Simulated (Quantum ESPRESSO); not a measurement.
# FeClO: parallel and opposed starts, part 2 of 3

Does FeClO prefer parallel or opposed moments, or none?

Quantum ESPRESSO 7.5; PBE with U = 4.5 eV on Fe d (ortho-atomic projectors); plane waves with GBRV 1.5 PBE potentials, no spin-orbit coupling.

So far, absolute magnetization (μB): step 2 (run 1, typed as ferro ++) 10.0.

### 3. Start 2: antiferro +−

The input, pw.in:

```
&CONTROL
  calculation = 'scf'
  prefix = 'pwscf'
  outdir = './tmp'
  pseudo_dir = './pseudo'
  disk_io = 'nowf'
/
&SYSTEM
  ibrav = 0
  celldm(1) = 8
  nat = 6
  ntyp = 4
  ecutwfc = 40
  ecutrho = 280
  nbnd = 39
  occupations = 'smearing'
  smearing = 'fd'
  degauss = 0.00367493
  nspin = 2
  starting_magnetization(1) = 0.25
  starting_magnetization(2) = -0.25
  starting_magnetization(3) = 0
  starting_magnetization(4) = 0
/
&ELECTRONS
  conv_thr = 1.2d-08
  electron_maxstep = 150
  mixing_beta = 0.3
/
ATOMIC_SPECIES
Fe1    55.8450 fe_pbe_v1.5.uspp.F.UPF
Fe2    55.8450 fe_pbe_v1.5.uspp.F.UPF
Cl     35.4500 cl_pbe_v1.4.uspp.F.UPF
O      15.9990 o_pbe_v1.2.uspp.F.UPF
CELL_PARAMETERS alat
   0.7799844579393    0.0000000000000    0.0000000000000
   0.0000000000000    0.8928955938857    0.0000000000000
   0.0000000000000    0.0000000000000    1.8701202160828
ATOMIC_POSITIONS crystal
Fe1     0.5000000000    0.0000000000    0.1156800000
Fe2     0.0000000000    0.5000000000    0.8843200000
Cl      0.0000000000    0.0000000000    0.3300300000
Cl      0.5000000000    0.5000000000    0.6699700000
O       0.0000000000    0.0000000000    0.9516800000
O       0.5000000000    0.5000000000    0.0483200000
K_POINTS automatic
8 6 4 0 0 0
HUBBARD {ortho-atomic}
U Fe1-3d 4.5000
U Fe2-3d 4.5000
```

Started as:

```console
$ OMP_NUM_THREADS=1 mpirun -n 4 pw.x -nk 4 -in pw.in > pw.out
```

What it wrote:

```text
[banner, memory and clock lines left out]
Program PWSCF v.7.5 starts

     Message from routine setup:
     using ibrav=0 with symmetry is DISCOURAGED, use correct ibrav instead

     bravais-lattice index     =            0
     lattice parameter (alat)  =       8.0000  a.u.
     unit-cell volume          =     666.8469 (a.u.)^3
     number of atoms/cell      =            6
     number of atomic types    =            4
     number of electrons       =        58.00
     number of Kohn-Sham states=           39
     kinetic-energy cutoff     =      40.0000  Ry
     charge density cutoff     =     280.0000  Ry
     scf convergence threshold =      1.2E-08
     mixing beta               =       0.3000
     number of iterations used =            8  plain     mixing
     Exchange-correlation= SLA  PW   PBE  PBE
                           (   1   4   3   4   0   0   0)
     Hubbard projectors: ortho-atomic
     Hubbard parameters of DFT+U (Dudarev formulation) in eV:
     U(Fe1-3d) =  4.5000
     U(Fe2-3d) =  4.5000

     Internal variables: lda_plus_u =T, lda_plus_u_kind = 0

     Internal variables: orbital_resolved =F, hub_pot_fix =F, apply_U = F

     celldm(1)=   8.000000  celldm(2)=   0.000000  celldm(3)=   0.000000
     celldm(4)=   0.000000  celldm(5)=   0.000000  celldm(6)=   0.000000

     crystal axes: (cart. coord. in units of alat)
               a(1) = (   0.779984   0.000000   0.000000 )
               a(2) = (   0.000000   0.892896   0.000000 )
               a(3) = (   0.000000   0.000000   1.870120 )

     reciprocal axes: (cart. coord. in units 2 pi/alat)
               b(1) = (  1.282077  0.000000  0.000000 )
               b(2) = (  0.000000  1.119952  0.000000 )
               b(3) = (  0.000000  0.000000  0.534725 )

     PseudoPot. # 1 for Fe read from file:
     fe_pbe_v1.5.uspp.F.UPF
     Pseudo is Ultrasoft + core correction, Zval = 16.0

     PseudoPot. # 2 for Fe read from file:
     fe_pbe_v1.5.uspp.F.UPF
     Pseudo is Ultrasoft + core correction, Zval = 16.0

     PseudoPot. # 3 for Cl read from file:
     cl_pbe_v1.4.uspp.F.UPF
     Pseudo is Ultrasoft + core correction, Zval =  7.0

     PseudoPot. # 4 for O  read from file:
     o_pbe_v1.2.uspp.F.UPF
     Pseudo is Ultrasoft + core correction, Zval =  6.0

     atomic species   valence    mass     pseudopotential
     Fe1              16.00    55.84500     Fe( 1.00)
     Fe2              16.00    55.84500     Fe( 1.00)
     Cl                7.00    35.45000     Cl( 1.00)
     O                 6.00    15.99900     O ( 1.00)

     Starting magnetic structure
     atomic species   magnetization
     Fe1             0.250
     Fe2            -0.250
     Cl              0.000
     O               0.000

      4 Sym. Ops. (no inversion) found

   Cartesian axes

     site n.     atom                  positions (alat units)
         1        Fe1    tau(   1) = (   0.3899922   0.0000000   0.2163355  )
         2        Fe2    tau(   2) = (   0.0000000   0.4464478   1.6537847  )
         3        Cl     tau(   3) = (   0.0000000   0.0000000   0.6171958  )
         4        Cl     tau(   4) = (   0.3899922   0.4464478   1.2529244  )
         5        O      tau(   5) = (   0.0000000   0.0000000   1.7797560  )
         6        O      tau(   6) = (   0.3899922   0.4464478   0.0903642  )

     number of k points=    60  Fermi-Dirac smearing, width (Ry)=  0.0037
                       cart. coord. in units 2pi/alat
        k(    1) = (   0.0000000   0.0000000   0.0000000), wk =   0.0052083
        k(    2) = (   0.0000000   0.0000000   0.1336812), wk =   0.0104167
        k(    3) = (   0.0000000   0.0000000  -0.2673625), wk =   0.0052083
        k(    4) = (   0.0000000   0.1866586   0.0000000), wk =   0.0104167
        k(    5) = (   0.0000000   0.1866586   0.1336812), wk =   0.0208333
        [... 55 further k-points ...]

     Dense  grid:    52785 G-vectors     FFT dimensions: (  36,  40,  80)

     Smooth grid:    22817 G-vectors     FFT dimensions: (  25,  30,  64)

     Check: negative core charge=   -0.000024
     Generating pointlists ...
     new r_m :   0.1914 (alat units)  1.5308 (a.u.) for type    1
     new r_m :   0.1914 (alat units)  1.5308 (a.u.) for type    2
     new r_m :   0.2307 (alat units)  1.8456 (a.u.) for type    3
     new r_m :   0.1914 (alat units)  1.5308 (a.u.) for type    4

     Initial potential from superposition of free atoms

     starting charge      56.0000, renormalised to      58.0000

     negative rho (up, down):  1.541E-02 1.541E-02

     STARTING HUBBARD OCCUPATIONS:

     =================== HUBBARD OCCUPATIONS ===================
     ------------------------ ATOM    1 ------------------------
     Tr[ns(  1)] (up, down, total) =   5.00000  0.00000  5.00000
     Atomic magnetic moment for atom   1 =   5.00000
     [... lines left out ...]
     ------------------------ ATOM    2 ------------------------
     Tr[ns(  2)] (up, down, total) =   0.00000  5.00000  5.00000
     Atomic magnetic moment for atom   2 =  -5.00000
     [... lines left out ...]
     Number of occupied Hubbard levels =   10.0000

     Atomic wfc used for Hubbard projectors are orthogonalized

     Starting wfcs are   42 randomized atomic wfcs

     Self-consistent Calculation

     iteration #  1     ecut=    40.00 Ry     beta= 0.30
     Davidson diagonalization with overlap
     ethr =  1.00E-02,  avg # of iterations =  5.0

     =================== HUBBARD OCCUPATIONS ===================
     ------------------------ ATOM    1 ------------------------
     Tr[ns(  1)] (up, down, total) =   4.94708  0.31691  5.26399
     Atomic magnetic moment for atom   1 =   4.63016
     [... lines left out ...]
     ------------------------ ATOM    2 ------------------------
     Tr[ns(  2)] (up, down, total) =   0.31691  4.94712  5.26403
     Atomic magnetic moment for atom   2 =  -4.63021
     [... lines left out ...]
     Number of occupied Hubbard levels =   10.5280

     negative rho (up, down):  1.511E-02 1.511E-02

     total energy              =    -631.44280355 Ry
     estimated scf accuracy    <       1.60536429 Ry

     total magnetization       =     0.00 Bohr mag/cell
     absolute magnetization    =     9.65 Bohr mag/cell

     iteration #  2     ecut=    40.00 Ry     beta= 0.30
     Davidson diagonalization with overlap
     ethr =  2.77E-03,  avg # of iterations =  2.0

     negative rho (up, down):  1.488E-02 1.488E-02

     total energy              =    -631.75039794 Ry
     estimated scf accuracy    <       0.15221085 Ry

     total magnetization       =     0.00 Bohr mag/cell
     absolute magnetization    =     8.99 Bohr mag/cell

     [... further iterations left out ...]

     iteration # 12     ecut=    40.00 Ry     beta= 0.30
     Davidson diagonalization with overlap
     ethr =  1.51E-10,  avg # of iterations =  2.4

     negative rho (up, down):  1.430E-02 1.430E-02

     total energy              =    -631.78877968 Ry
     estimated scf accuracy    <       0.00000004 Ry

     total magnetization       =    -0.00 Bohr mag/cell
     absolute magnetization    =     9.21 Bohr mag/cell

     iteration # 13     ecut=    40.00 Ry     beta= 0.30
     Davidson diagonalization with overlap
     ethr =  6.85E-11,  avg # of iterations =  2.0

     negative rho (up, down):  1.429E-02 1.429E-02

     Magnetic moment per site  (integrated on atomic sphere of radius R)
     atom   1 (R=0.191)  charge= 12.9021  magn=  3.8967
     atom   2 (R=0.191)  charge= 12.9021  magn= -3.8967
     atom   3 (R=0.231)  charge=  5.1686  magn=  0.1720
     atom   4 (R=0.231)  charge=  5.1686  magn= -0.1720
     atom   5 (R=0.191)  charge=  5.4469  magn= -0.0062
     atom   6 (R=0.191)  charge=  5.4469  magn=  0.0062

     End of self-consistent calculation

     =================== HUBBARD OCCUPATIONS ===================
     ------------------------ ATOM    1 ------------------------
     Tr[ns(  1)] (up, down, total) =   4.97715  0.74433  5.72148
     Atomic magnetic moment for atom   1 =   4.23282
     [... lines left out ...]
     ------------------------ ATOM    2 ------------------------
     Tr[ns(  2)] (up, down, total) =   0.74433  4.97715  5.72149
     Atomic magnetic moment for atom   2 =  -4.23282
     [... lines left out ...]
     Number of occupied Hubbard levels =   11.4430

     Number of k-points >= 100: set verbosity='high' to print the bands.

     the Fermi energy is     6.5750 ev

!    total energy              =    -631.78877976 Ry
     estimated scf accuracy    <          9.1E-09 Ry
     smearing contrib. (-TS)   =      -0.00000000 Ry
     internal energy E=F+TS    =    -631.78877976 Ry

     The total energy is F=E-TS. E is the sum of the following terms:
     one-electron contribution =    -659.46894564 Ry
     hartree contribution      =     347.93850487 Ry
     xc contribution           =     -91.98040200 Ry
     ewald contribution        =    -228.48034391 Ry
     Hubbard energy            =       0.20240692 Ry

     total magnetization       =     0.00 Bohr mag/cell
     absolute magnetization    =     9.21 Bohr mag/cell

     convergence has been achieved in  13 iterations
```

It took 76 s on 4 MPI ranks of Arm Neoverse V1, shared host; peak memory 0.84 GiB; 5 min of CPU time.

Spin moment in the atom's sphere by atom:

| atom | spin moment in the atom's sphere (μB) |
| --- | --- |
| Fe1 | 3.90 |
| Fe2 | -3.90 |
| Cl3 | 0.17 |
| Cl4 | -0.17 |
| O5 | -0.01 |
| O6 | 0.01 |

Numbers from this step:

- smearing term TS: 2.84e-8 eV
- magnetization: 0 μB
- absolute magnetization: 9.211 μB
- final state: antiferromagnetic

Spin density in the ac plane at fractional y = 0.000, with atoms of Fe and Cl and O within 0.2 Å of it.

Values in e/Å³, 24 rows by 14 columns, each cell a mean:
```
0.2 0.2 0.1 0.0 0.0 0.0 0.0 0.0 0.0 0.0 0.0 0.0 0.1 0.2
0.0 0.1 0.0 0.0 0.0 0.0 0.0 0.0 0.0 0.0 0.0 0.0 0.1 0.1
0.0 0.0 0.0 0.0 0.0 0.0 0.0 0.0 0.0 0.0 0.0 0.0 0.0 0.0
0.0 0.0 0.0 0.0 0.0 0.0 0.0 0.0 0.0 0.0 0.0 0.0 0.0 0.0
0.0 0.0 0.0 0.0 0.0 0.0 0.0 0.0 0.0 0.0 0.0 0.0 0.0 0.0
0.0 0.0 0.0 0.0 0.0 0.0 0.0 0.0 0.0 0.0 0.0 0.0 0.0 0.0
0.0 0.0 0.0 0.0 0.0 0.0 0.0 0.0 0.0 0.0 0.0 0.0 0.0 0.0
0.0 0.0 0.0 0.0 0.0 0.0 0.0 0.0 0.0 0.0 0.0 0.0 0.0 0.0
0.0 0.0 0.0 0.0 0.0 0.0 0.0 0.0 0.0 0.0 0.0 0.0 0.0 0.0
0.0 0.0 0.0 0.0 0.0 0.0 0.0 0.0 0.0 0.0 0.0 0.0 0.0 0.0
0.0 0.0 0.0 0.0 0.0 0.0 0.0 0.0 0.0 0.0 0.0 0.0 0.0 0.0
0.0 0.0 0.0 0.0 0.0 0.0 0.0 0.0 0.0 0.0 0.0 0.0 0.0 0.0
0.0 0.0 0.0 0.0 0.0 0.0 0.0 0.0 0.0 0.0 0.0 0.0 0.0 0.0
0.0 0.0 0.0 0.0 0.0 0.0 0.0 0.0 0.0 0.0 0.0 0.0 0.0 0.0
0.0 0.1 0.1 0.0 0.0 0.0 0.0 0.0 0.0 0.0 0.0 0.1 0.1 0.1
0.0 0.0 0.1 0.1 0.0 0.0 0.0 0.0 0.0 0.0 0.0 0.1 0.1 0.0
0.0 0.0 0.1 0.0 0.0 0.0 0.0 0.0 0.0 0.0 0.0 0.0 0.1 0.0
0.1 0.1 0.0 0.0 0.0 0.0 0.0 0.1 0.0 0.0 0.0 0.0 0.0 0.1
0.0 0.0 0.0 0.0 0.1 0.2 0.3 0.4 0.3 0.1 0.0 0.0 0.0 0.0
0.0 0.0 0.0 0.1 0.3 0.9 2.1 3.0 1.9 0.7 0.2 0.0 0.0 0.0
0.0 0.0 0.0 0.2 0.7 2.6 6.4 8.3 5.6 2.1 0.5 0.1 0.0 0.0
0.0 0.0 0.0 0.1 0.6 2.3 5.7 7.6 5.0 1.9 0.4 0.1 0.0 0.0
0.0 0.0 0.0 0.0 0.2 0.7 1.6 2.3 1.4 0.6 0.1 0.0 0.0 0.0
0.1 0.1 0.0 0.0 0.0 0.1 0.3 0.3 0.2 0.1 0.0 0.0 0.0 0.1
```
Columns run along a (3.3 Å), rows up along c (7.9 Å). Atoms in or near the plane, at fractional coordinates: Fe at (0.50, 0.12), Cl at (0.00, 0.33), O at (0.00, 0.95).

Valence density in the ac plane at fractional y = 0.000, with atoms of Fe and Cl and O within 0.2 Å of it. It is the smooth field of the valence electrons, not physical close to the nuclei.

Ten steps, logarithmic in the rise over the least value, from '0' (-1 e/Å³) to '9' (21 e/Å³), each cell a mean:
```
77643322333467
77543222233467
55433222223345
33332222222333
22222222222222
22222222222222
22222222222222
22222222222222
22222222222222
22222222222222
22222222222222
22222222222222
33332222222333
44433222223344
55443322233455
04543322234453
34543332334454
55443333333445
44333344433334
33334678754333
33335899974333
33335899974333
44334577754334
65543344333456
```
Columns run along a (3.3 Å), rows up along c (7.9 Å). Atoms in or near the plane, at fractional coordinates: Fe at (0.50, 0.12), Cl at (0.00, 0.33), O at (0.00, 0.95).

### 4. Start 3: antiferro q=(0,1/2,0) +−+−

This order needs a doubled cell of 12 atoms. The wavevector q is in fractions of the reciprocal vectors of the crystal's primitive cell, as the cells of these inputs are built from it; moments change sign between cells as cos(2π q·R).

The input, pw.in:

```
&CONTROL
  calculation = 'scf'
  prefix = 'pwscf'
  outdir = './tmp'
  pseudo_dir = './pseudo'
  disk_io = 'nowf'
/
&SYSTEM
  ibrav = 0
  celldm(1) = 8
  nat = 12
  ntyp = 4
  ecutwfc = 40
  ecutrho = 280
  nbnd = 74
  occupations = 'smearing'
  smearing = 'fd'
  degauss = 0.00367493
  nspin = 2
  starting_magnetization(1) = 0.25
  starting_magnetization(2) = -0.25
  starting_magnetization(3) = 0
  starting_magnetization(4) = 0
/
&ELECTRONS
  conv_thr = 2.4d-08
  electron_maxstep = 150
  mixing_beta = 0.3
/
ATOMIC_SPECIES
Fe1    55.8450 fe_pbe_v1.5.uspp.F.UPF
Fe2    55.8450 fe_pbe_v1.5.uspp.F.UPF
Cl     35.4500 cl_pbe_v1.4.uspp.F.UPF
O      15.9990 o_pbe_v1.2.uspp.F.UPF
CELL_PARAMETERS alat
   0.7799844579393    0.0000000000000    0.0000000000000
   0.0000000000000    1.7857911877714    0.0000000000000
   0.0000000000000    0.0000000000000    1.8701202160828
ATOMIC_POSITIONS crystal
Fe1     0.5000000000    0.0000000000    0.1156800000
Fe2     0.5000000000    0.5000000000    0.1156800000
Fe1     0.0000000000    0.2500000000    0.8843200000
Fe2     0.0000000000    0.7500000000    0.8843200000
Cl      0.0000000000    0.0000000000    0.3300300000
Cl      0.0000000000    0.5000000000    0.3300300000
Cl      0.5000000000    0.2500000000    0.6699700000
Cl      0.5000000000    0.7500000000    0.6699700000
O       0.0000000000    0.0000000000    0.9516800000
O       0.0000000000    0.5000000000    0.9516800000
O       0.5000000000    0.2500000000    0.0483200000
O       0.5000000000    0.7500000000    0.0483200000
K_POINTS automatic
8 3 4 0 0 0
HUBBARD {ortho-atomic}
U Fe1-3d 4.5000
U Fe2-3d 4.5000
```

What it wrote:

```text
     [... lines left out ...]
Program PWSCF v.7.5 starts
     [... lines left out ...]
     number of atoms/cell      =           12
     [... lines left out ...]
     number of electrons       =       116.00
     number of Kohn-Sham states=           74
     kinetic-energy cutoff     =      40.0000  Ry
     charge density cutoff     =     280.0000  Ry
     scf convergence threshold =      2.4E-08
     [... lines left out ...]
      4 Sym. Ops., with inversion, found ( 2 have fractional translation)
     [... lines left out ...]
     number of k points=    35  Fermi-Dirac smearing, width (Ry)=  0.0037
     [... lines left out ...]
     iteration # 13     ecut=    40.00 Ry     beta= 0.30
     [... lines left out ...]
     Magnetic moment per site  (integrated on atomic sphere of radius R)
     atom   1 (R=0.191)  charge= 12.9102  magn=  3.8669
     atom   2 (R=0.191)  charge= 12.9102  magn= -3.8670
     atom   3 (R=0.191)  charge= 12.9102  magn=  3.8669
     atom   4 (R=0.191)  charge= 12.9102  magn= -3.8670
     atom   5 (R=0.231)  charge=  5.1693  magn=  0.1735
     atom   6 (R=0.231)  charge=  5.1693  magn= -0.1735
     atom   7 (R=0.231)  charge=  5.1693  magn=  0.1735
     atom   8 (R=0.231)  charge=  5.1693  magn= -0.1735
     atom   9 (R=0.191)  charge=  5.4411  magn=  0.1658
     atom  10 (R=0.191)  charge=  5.4411  magn= -0.1658
     atom  11 (R=0.191)  charge=  5.4411  magn=  0.1658
     atom  12 (R=0.191)  charge=  5.4411  magn= -0.1658
     [... lines left out ...]
     Tr[ns(  1)] (up, down, total) =   4.97293  0.76879  5.74172
     [... lines left out ...]
     Tr[ns(  2)] (up, down, total) =   0.76878  4.97293  5.74171
     [... lines left out ...]
     Tr[ns(  3)] (up, down, total) =   4.97293  0.76879  5.74172
     [... lines left out ...]
     Tr[ns(  4)] (up, down, total) =   0.76878  4.97293  5.74171
     [... lines left out ...]
     the Fermi energy is     6.4077 ev
!    total energy              =   -1263.60216847 Ry
     estimated scf accuracy    <       0.00000002 Ry
     smearing contrib. (-TS)   =      -0.00000000 Ry
     [... lines left out ...]
     total magnetization       =    -0.00 Bohr mag/cell
     absolute magnetization    =    18.63 Bohr mag/cell
     convergence has been achieved in  13 iterations
```

Elapsed: 4.2 min, on 4 MPI ranks; peak memory 1.4 GiB; 17 min of CPU time.

Spin moment in the atom's sphere by atom:

| atom | spin moment in the atom's sphere (μB) |
| --- | --- |
| Fe1 | 3.87 |
| Fe2 | -3.87 |
| Fe3 | 3.87 |
| Fe4 | -3.87 |
| Cl5 | 0.17 |
| Cl6 | -0.17 |
| Cl7 | 0.17 |
| Cl8 | -0.17 |
| O9 | 0.17 |
| O10 | -0.17 |
| O11 | 0.17 |
| O12 | -0.17 |

Read from the output:

| Quantity | Value |
| --- | --- |
| smearing term TS | 4.13e-10 eV |
| magnetization | 0 μB |
| absolute magnetization | 18.63 μB |
| final state | antiferromagnetic |

(Continued in part 3 of 3.)

[Logs and program files are shortened in this print: banners, set-up blocks, solver, clock and traceback lines can be left out without a mark of their own.]

[Logs are printed without paths, hosts, clocks, repeated set-up lines and the standing remarks that a program may print on its own settings, such as how far it seeks lower states.]

[Hosts, paths, dates, database ids (printed as entryN), source tags and the programs' standing remarks are cut or masked in the printed files.]

[Where a cell is said to come from a database of computed structures, the database is the Materials Project.]
